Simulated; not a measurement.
**Computing U for Fe in Fe2B**

Aim: a Hubbard U for Fe in Fe2B from linear response.

Calculated with an electronic-structure code; functionals named at each step; plane waves, collinear spin, no spin–orbit coupling.

The database entry behind the starting cell differs from later determinations by our own check (0.1 to 0.3 % short, probably kX units), so it need not match the best structure at ambient conditions.

**1. The structure**

Symmetry: I4/mcm, No. 140, tetragonal system. The conventional cell has a = 5.099 Å, b = 5.099 Å, c = 4.240 Å, α = 90.00°, β = 90.00°, γ = 90.00°. Fe has 4 B at 2.18 Å and 3 Fe at 2.41 to 2.43 Å nearest. Nearest to B lie 2 B at 2.12 Å and 8 Fe at 2.18 Å. Farther neighbours are not listed.

**2. Choosing the state**

The response depends on the magnetic state, so a state is chosen first.

2 starts were run under PBE; the lowest per atom is taken, and its run is shown. Energies are taken at zero occupation width. All starts end ferromagnetic.

Contents of input.yaml:

```yaml
crystal:
  lattice:
    - [-2.5495, 2.5495, 2.12]
    - [2.5495, -2.5495, 2.12]
    - [2.5495, 2.5495, -2.12]
  atoms:
    - { symbol: Fe, position: [0.167, 0.667, 0.834], spin: 2.8 }
    - { symbol: Fe, position: [0.333, 0.167, 0.5], spin: 2.8 }
    - { symbol: Fe, position: [0.833, 0.333, 0.166], spin: 2.8 }
    - { symbol: Fe, position: [0.667, 0.833, 0.5], spin: 2.8 }
    - { symbol: B, position: [0.75, 0.75, 0.0] }
    - { symbol: B, position: [0.25, 0.25, 0.0] }
magnetization:
  spin_polarized: true
kpoints:
  mp_grid: { grid: [12, 12, 12] }
hamiltonian:
  xc: pbe
scf:
  occupations: { method: fermi_dirac, width: 0.09 }
output:
  eigenvalues: true
```

Started as:

```sh
> dft run input.yaml --threads 4 --pin off --max-ram 9216MiB --backend cpu --events-out ev --progress --plain --runs-dir out
```

Numbers of over 12 decimals in the logs are rounded to 6 here.

Log:

```text
Engine: dft, aarch64-unknown-linux-gnu
Pseudopotentials: kind: paw
Pseudopotential: Fe, paw, valence charge 16, recommended cutoff 420 eV (normal), Fe.paw
Pseudopotential: B, paw, valence charge 3, recommended cutoff 420 eV (normal), B.paw
Functional definition: PBE
  parameter kappa = 0.804
  parameter beta = 0.066725
  exchange = pbe_x(kappa = kappa, mu = beta*pi^2/3)
  correlation = pbe_c(beta = beta)
Crystal: 6 atoms, lattice volume = 55.120 Å³
Basis set: ecut = 420 eV, 1039 PW (Γ)
Bands: 49, of which v1, the nominal top of the filled ones, is band 35 counted from 1 (34 counted from 0)
Symmetry: 16 space group operations
Space group: I4/mcm (ITA 140), of the structure as read, at distance tolerance 3.8e-5 Å
Magnetic group: BNS 140.541 (UNI 1201), of the structure as read, at distance tolerance 3.8e-5 Å
k-points: 163 of 1728
Non-local potential: Fe, projectors of the file, l = 0: 3, l = 1: 2, l = 2: 3, l = 3: 1
Non-local potential: B, projectors of the file, l = 0: 2, l = 1: 2, l = 2: 1
PAW form: soft (Blöchl's): semilocal exchange-correlation on the pseudo side does not see the compensation charge
PAW one-centre angular grid: Fe, 590 points (default); XC on 64 Gauss nodes
PAW one-centre angular grid: B, 110 points (default); XC on 64 Gauss nodes
Initial density: superposition of atomic densities (chi_scale 0.1, normalization cell)
Starting moments: Σ|m| = 11.2 μB on 4 of 6 sites
Initial wavefunctions: pseudopotential atomic-orbital guess
Functional: x = pbe(κ = 0.804, μ = 0.219515), c = pbe(β = 0.066725)
[...]
SCF 1 converged in 13 iterations: F = -18235.688514 eV  dr2 = 4.09e-11
[...]
SCF converged after 13 iterations
Magnetization: 7.5102 μB (38.7551 up, 31.2449 down)
Absolute magnetization: 8.3998 μB (∫|ρ↑−ρ↓|, with the PAW one-centre terms)
Spin contamination: 0.1491 ħ² per cell (⟨S²⟩ above its minimum at these occupations)
Per-site moments (μB) at R_I (Å): [(1.927038, 0.897299), (1.927038, 0.897299), (1.927038, 0.897299), (1.927038, 0.897299), (-0.122157, 0.874500), (-0.122157, 0.874500)]
Free energy (F): -18235.688514 eV
Harris-Foulkes:  -18235.688514 eV  (|F-HF|=2.55e-11)
Internal energy: -18235.566920 eV  (E = F + TS)
E sigma→0 (E₀):  -18235.627717 eV
Entropy (-TS):   -0.121594 eV (-20.266 meV/atom)
Fermi energy:    18.352338 eV
--- Per-component energies (eV) ---
  E_band       = -814.444482
  E_kinetic    = 1503.054267
  E_local      = -8788.571490  (includes V_loc(G=0)·N_el)
  E_nonlocal   = 887.264250
  E_hartree    = 3730.906530
  E_xc         = -539.255914
  E_vxc        = -688.312604  (∫ρ·V_xc dr)
  E_paw        = -5615.964147  (= ΣΔE_a)
  E_vpaw       = -1189.696224  (= ΣTr[D̂ρ^β])
  E_aug_tail   = 0.003836  (compensation charges beyond the density's cutoff)
  E_ewald      = -9413.004252
  E_smearing   = -0.121594  (= −TS)
  E_closure    = 0.000000  (closes the sum)
  Σ components = -18235.688514   (vs F -18235.688514, Δ=0.00e0)
--- Band table (eV; the first three rows and the last of 326) ---
  k-point 0 ↑: bands = [... 31 lower, 16.5041, 16.5041, 16.7411, 17.3264, 17.3264, 17.7424, 18.7255, 19.8025, ... 10 higher]
  k-point 1 ↑: bands = [... 31 lower, 16.4072, 16.4751, 16.8279, 17.3213, 17.3643, 17.7461, 18.6825, 19.4968, ... 10 higher]
  k-point 2 ↑: bands = [... 31 lower, 16.3572, 16.3931, 16.9540, 17.3074, 17.4524, 17.7555, 18.6125, 18.9113, ... 10 higher]
  k-point 162 ↓: bands = [... 31 lower, 18.3095, 18.5652, 18.5652, 19.1960, 19.6910, 19.6910, 19.7266, 20.0357, ... 10 higher]
```

Elapsed: 22 s, on 4 threads of Arm Neoverse V1, shared host; peak memory 0.92 GiB; 84 s of CPU time.

```
           start  atoms    final state  energy (meV an atom)
   parallel ++++      6  ferromagnetic                   0.0
compensated ++−−      6  ferromagnetic                   0.0
```

Spin moment in the sphere by atom:

| atom | spin moment in the sphere (μB) |
| --- | --- |
| Fe1 | 1.93 |
| Fe2 | 1.93 |
| Fe3 | 1.93 |
| Fe4 | 1.93 |
| B5 | -0.12 |
| B6 | -0.12 |

Spin density of the compensated ++−− start:

Spin density in the ab plane of the conventional cell at fractional z = 0.000, with atoms of Fe within 0.2 Å of it.

Ten even steps from '0' (0.0 e/Å³) to '9' (4.2 e/Å³), each cell a mean:
```
00001100000000
00027610000000
00027510000110
00001100001651
00000000002761
00000000000110
00000000000000
02420000000000
04950000000000
01420000132000
00000000495000
00000000252000
00000000000000
```
Columns run along a (5.1 Å), rows up along b (5.1 Å), edges of the conventional cell, whose origin can differ from the input's. Atoms in or near the plane, at fractional coordinates: Fe at (0.67, 0.17), Fe at (0.17, 0.33), Fe at (0.33, 0.83), Fe at (0.83, 0.67).

**3. PBE**

A run without U, to see what the plain functional makes of this start.

Contents of input.yaml:

```yaml
crystal:
  lattice:
    - [-2.5495, 2.5495, 2.12]
    - [2.5495, -2.5495, 2.12]
    - [2.5495, 2.5495, -2.12]
  atoms:
    - { symbol: Fe, position: [0.167, 0.667, 0.834], spin: 2.1 }
    - { symbol: Fe, position: [0.333, 0.167, 0.5], spin: 2.1 }
    - { symbol: Fe, position: [0.833, 0.333, 0.166], spin: 2.1 }
    - { symbol: Fe, position: [0.667, 0.833, 0.5], spin: 2.1 }
    - { symbol: B, position: [0.75, 0.75, 0.0] }
    - { symbol: B, position: [0.25, 0.25, 0.0] }
magnetization:
  spin_polarized: true
kpoints:
  mp_grid: { grid: [13, 13, 13] }
hamiltonian:
  xc: pbe
scf:
  occupations: { method: fermi_dirac, width: 0.1 }
output:
  eigenvalues: true
```

Log:

```text
[...]
Crystal: 6 atoms, lattice volume = 55.120 Å³
Basis set: ecut = 420 eV, 1039 PW (Γ)
Bands: 48, of which v1, the nominal top of the filled ones, is band 35 counted from 1 (34 counted from 0)
Symmetry: 16 space group operations
[...]
k-points: 196 of 2197
[...]
Starting moments: Σ|m| = 8.4 μB on 4 of 6 sites
[...]
SCF iter   1: F=—  HF=-18237.658595 eV  |F-HF|=—  |Δ(HF+E_count)|=         —  Δρ=1.08e-1 (↑1.08e-1 ↓6.80e-2)  dr2=1.38e1  dr2_m=4.50e-1  M=6.297 μB ∫|m|=6.728 μB  β_m=0.30  ethr=3.10e-3  ⟨swp⟩=5.6  Hψ=58962  notcnv=0  defer=136
[...]
SCF iter  12: F=-18235.702726 eV  HF=-18235.702726 eV  |F-HF|=1.08e-8  |Δ(HF+E_count)|=   2.85e-8  Δρ=3.10e-6 (↑2.09e-6 ↓3.10e-6)  dr2=1.31e-8  dr2_m=1.78e-10  M=7.489 μB ∫|m|=8.375 μB  ethr=1.07e-10  ⟨swp⟩=6.5  Hψ=57543  notcnv=0
SCF 1 converged in 12 iterations: F = -18235.702726 eV  dr2 = 1.31e-8
[...]
SCF converged after 12 iterations
Magnetization: 7.4886 μB (38.7443 up, 31.2557 down)
Absolute magnetization: 8.3752 μB (∫|ρ↑−ρ↓|, with the PAW one-centre terms)
[...]
Per-site moments (μB) at R_I (Å): [(1.921457, 0.897299), (1.921457, 0.897299), (1.921457, 0.897299), (1.921457, 0.897299), (-0.121775, 0.874500), (-0.121775, 0.874500)]
Free energy (F): -18235.702726 eV
[...]
Internal energy: -18235.550975 eV  (E = F + TS)
E sigma→0 (E₀):  -18235.626851 eV
Entropy (-TS):   -0.151750 eV (-25.292 meV/atom)
Fermi energy:    18.351741 eV
[...]
--- Band table (eV; the first three rows and the last of 392) ---
  k-point 0 ↑: bands = [... 31 lower, 16.5072, 16.5072, 16.7450, 17.3291, 17.3291, 17.7445, 18.7278, 19.8033, ... 9 higher]
  k-point 1 ↑: bands = [... 31 lower, 16.4215, 16.4824, 16.8219, 17.3246, 17.3616, 17.7478, 18.6904, 19.5375, ... 9 higher]
  k-point 2 ↑: bands = [... 31 lower, 16.3583, 16.4118, 16.9395, 17.3129, 17.4401, 17.7561, 18.6232, 19.0036, ... 9 higher]
  k-point 195 ↓: bands = [... 31 lower, 18.2962, 18.6023, 18.6243, 19.1911, 19.5467, 19.6948, 19.7214, 19.9955, ... 9 higher]
```

It took 25 s on 4 threads; peak memory 1 GiB.

Numbers from this step:

```yaml
magnetization: 7.489 μB
final_state: ferromagnetic
largest_moment: 1.921 μB
```

**4. PBE, one cell**

The cheapest recipe shifts the site in the one cell.

Edit input.yaml of step 3 so:

```diff
@@ -15,5 +15,6 @@
 kpoints:
-  mp_grid: { grid: [13, 13, 13] }
+  mp_grid: { grid: [9, 9, 9] }
 hamiltonian:
   xc: pbe
+  hubbard: { sites: [{ species: Fe, l: d, u_eff: linear-response }] }
 scf:
```

Log:

```text
Fe: projections on atomic orbitals take those of the free atom [Ne] 3s2 3p6 3d6 4s2, of charge +0.00 (hamiltonian.pseudopotentials.projection_atoms); the dataset's partial waves leave at most 1.1e-6 of an orbital's norm unspanned inside its sphere
B: projections on atomic orbitals take those of the free atom [He] 2s2 2p1, of charge +0.00 (hamiltonian.pseudopotentials.projection_atoms); the dataset's partial waves leave at most 3.0e-9 of an orbital's norm unspanned inside its sphere
[...]
davidson cushion auto → off  (block headroom 8 ≥ Hubbard manifold empty extent 8; pin scf.eigensolver.cushion to override)
LR-U cycle 1: input U_eff = [0.000, 0.000, 0.000, 0.000] eV
Crystal: 6 atoms, lattice volume = 55.120 Å³
Basis set: ecut = 420 eV, 1039 PW (Γ)
Bands: 48, of which v1, the nominal top of the filled ones, is band 35 counted from 1 (34 counted from 0)
Symmetry: 16 space group operations
[...]
k-points: 75 of 729
[...]
Starting moments: Σ|m| = 8.4 μB on 4 of 6 sites
[...]
iter 1 solved again at ethr=7.50e-3 eV; its pass at ethr=1.00e-1 eV (dr2=5.25e0 eV) is discarded
[...]
SCF iter   7: F=—  HF=-18235.687638 eV  |F-HF|=—  |Δ(HF+E_count)|=   7.18e-3  Δρ=1.49e-3 (↑1.49e-3 ↓7.03e-4)  dr2=4.39e-4  dr2_m=5.60e-4  M=7.314 μB ∫|m|=8.168 μB  β_m=0.30  ethr=1.93e-6  ⟨swp⟩=2.7  Hψ=13513  notcnv=0  defer=3
[...]
spin-set hold released at iteration 7 (site moments contracting): the magnetisation degrees of freedom join the quasi-Newton model from the next iteration; the mixer history was flushed
SCF iter   8: F=—  HF=-18235.694311 eV  |F-HF|=—  |Δ(HF+E_count)|=   6.67e-3  Δρ=1.66e-3 (↑1.66e-3 ↓1.19e-3)  dr2=1.72e-4  dr2_m=9.97e-4  M=7.334 μB ∫|m|=8.192 μB  β_m=0.61  ethr=6.27e-7  ⟨swp⟩=3.3  Hψ=15459  notcnv=0  defer=1
[...]
SCF iter  17: F=-18235.702845 eV  HF=-18235.702845 eV  |F-HF|=0.00e0  |Δ(HF+E_count)|=  3.27e-11  Δρ=6.59e-8 (↑3.66e-8 ↓6.59e-8)  dr2=3.61e-12  dr2_m=2.49e-13  M=7.475 μB ∫|m|=8.363 μB  ethr=1.38e-12 (applied; sched 1.00e-12)  ⟨swp⟩=2.0  Hψ=12784  notcnv=0
SCF 1 converged in 17 iterations: F = -18235.702845 eV  dr2 = 3.61e-12
[...]
Symmetry: 4 space group operations
k-points: 125 of 729 (time reversal used)
[...]
Starting moments: Σ|m| = 8.4 μB on 4 of 6 sites; this step starts from the density that it was given
[...]
SCF 2 converged in 15 iterations: F = -18235.617734 eV  dr2 = 4.77e-12
LR-U cycle 1: largest |computed − input| of the U and V asked for = 5.0809 eV
LR-U result after 1 cycle(s), on one cell, whose images are shifted too, at d_alpha = 0.0125 eV:
  orbit [0, 1, 2, 3]: n₀ = 6.8099, χ₀ = -1.0144 eV⁻¹, χ = -0.1651 eV⁻¹, U = 5.081 eV (written back: yes)
Signs of the perturbation — each orbit's converged response is one sign's alone; on orbit [0, 1, 2, 3], the minus sign is not solved: the plus sign's trace and free energy read its response alike
[...]
SCF 3 converged in 20 iterations: F = -18221.156107 eV  dr2 = 5.41e-8
[...]
k-points: 205 of 729
[...]
SCF 4 converged in 6 iterations: F = -18221.191736 eV  dr2 = 9.59e-9
[...]
SCF 5 converged in 2 iterations: F = -18221.191736 eV  dr2 = 5.44e-9
Symmetry: 2 space group operations
k-points: 205 of 729 (time reversal used)
[...]
SCF 6 converged in 4 iterations: F = -18221.191736 eV  dr2 = 1.16e-9
an SCF along what the orbitals of the run's state read of its open shells (or to have them read: on a GPU, or by another smearing), with 14 of the crystal's symmetry operations given up (205 k-points in place of 75), reached no lower state that the run goes on to. This is no proof of a minimum
SCF converged after 2 iterations
Stability not told: the lowest value that the SCF's own minimisation read on its close, 7.3e-2 (residual 3.8e-3), is positive but too near zero to vouch for directions that it does not look along: no lower mode is shown, and none is ruled out
Magnetization: 9.9307 μB (39.9654 up, 30.0346 down)
Absolute magnetization: 11.4639 μB (∫|ρ↑−ρ↓|, with the PAW one-centre terms)
[...]
Per-site moments (μB) at R_I (Å): [(2.565681, 0.897299), (2.565681, 0.897299), (2.565681, 0.897299), (2.565681, 0.897299), (-0.264461, 0.874500), (-0.264461, 0.874500)]
Free energy (F): -18221.191736 eV
[...]
Internal energy: -18221.146752 eV  (E = F + TS)
E sigma→0 (E₀):  -18221.169244 eV
Entropy (-TS):   -0.044984 eV (-7.497 meV/atom)
Fermi energy:    18.618516 eV
[...]
--- Band table (eV; the first three rows and the last of 410) ---
  k-point 0 ↑: bands = [... 31 lower, 14.4076, 14.4847, 14.7302, 15.3189, 15.4040, 15.4466, 17.0673, 18.9547, ... 9 higher]
  k-point 1 ↑: bands = [... 31 lower, 14.3152, 14.4640, 14.8535, 15.3101, 15.3776, 15.4483, 17.0864, 18.3637, ... 9 higher]
  k-point 2 ↑: bands = [... 31 lower, 14.2101, 14.4800, 15.0088, 15.2938, 15.3101, 15.4866, 17.1926, 17.3050, ... 9 higher]
  k-point 204 ↓: bands = [... 31 lower, 20.3914, 20.4638, 20.6747, 20.8774, 21.0123, 21.6481, 21.8386, 21.9275, ... 9 higher]
Occupation matrices written to <dir>
```

Elapsed: 5 min, on 4 threads; peak memory 3.9 GiB.

Site by site:

| site | electrons | χ₀ (1/eV) | χ (1/eV) | U (eV) |
| --- | --- | --- | --- | --- |
| Fe1 and 3 alike | 6.810 | -1.014 | -0.1651 | 5.08 |

For Fe1 the on-site elements alone give 1/χ₀ − 1/χ = 5.07 eV, the inverses of the full matrices 4.72 eV, and the program reports 5.08 eV, after an interpolation towards a dense mesh that it makes on unshifted meshes and on single cells of several shells. The state, moments and gap printed next belong to the closing SCF at this U.

Numbers from this step:

| Item | Value |
| --- | --- |
| magnetization | 9.931 μB |
| final state | ferromagnetic |
| largest moment | 2.566 μB |

U on Fe is 5.08 eV. All images of the site are shifted together here, so the value is not converged.

(Continued in part 2 of 2.)

[Logs and program files are shortened in this print: banners, set-up blocks, solver, clock and traceback lines can be left out without a mark of their own.]

[Logs are printed without paths, hosts, clocks, repeated set-up lines and the standing remarks that a program may print on its own settings, such as how far it seeks lower states.]

[Hosts, paths, dates, database ids (printed as entryN), source tags and the programs' standing remarks are cut or masked in the printed files.]

[Where a cell is said to come from a database of computed structures, the database is the Materials Project.]
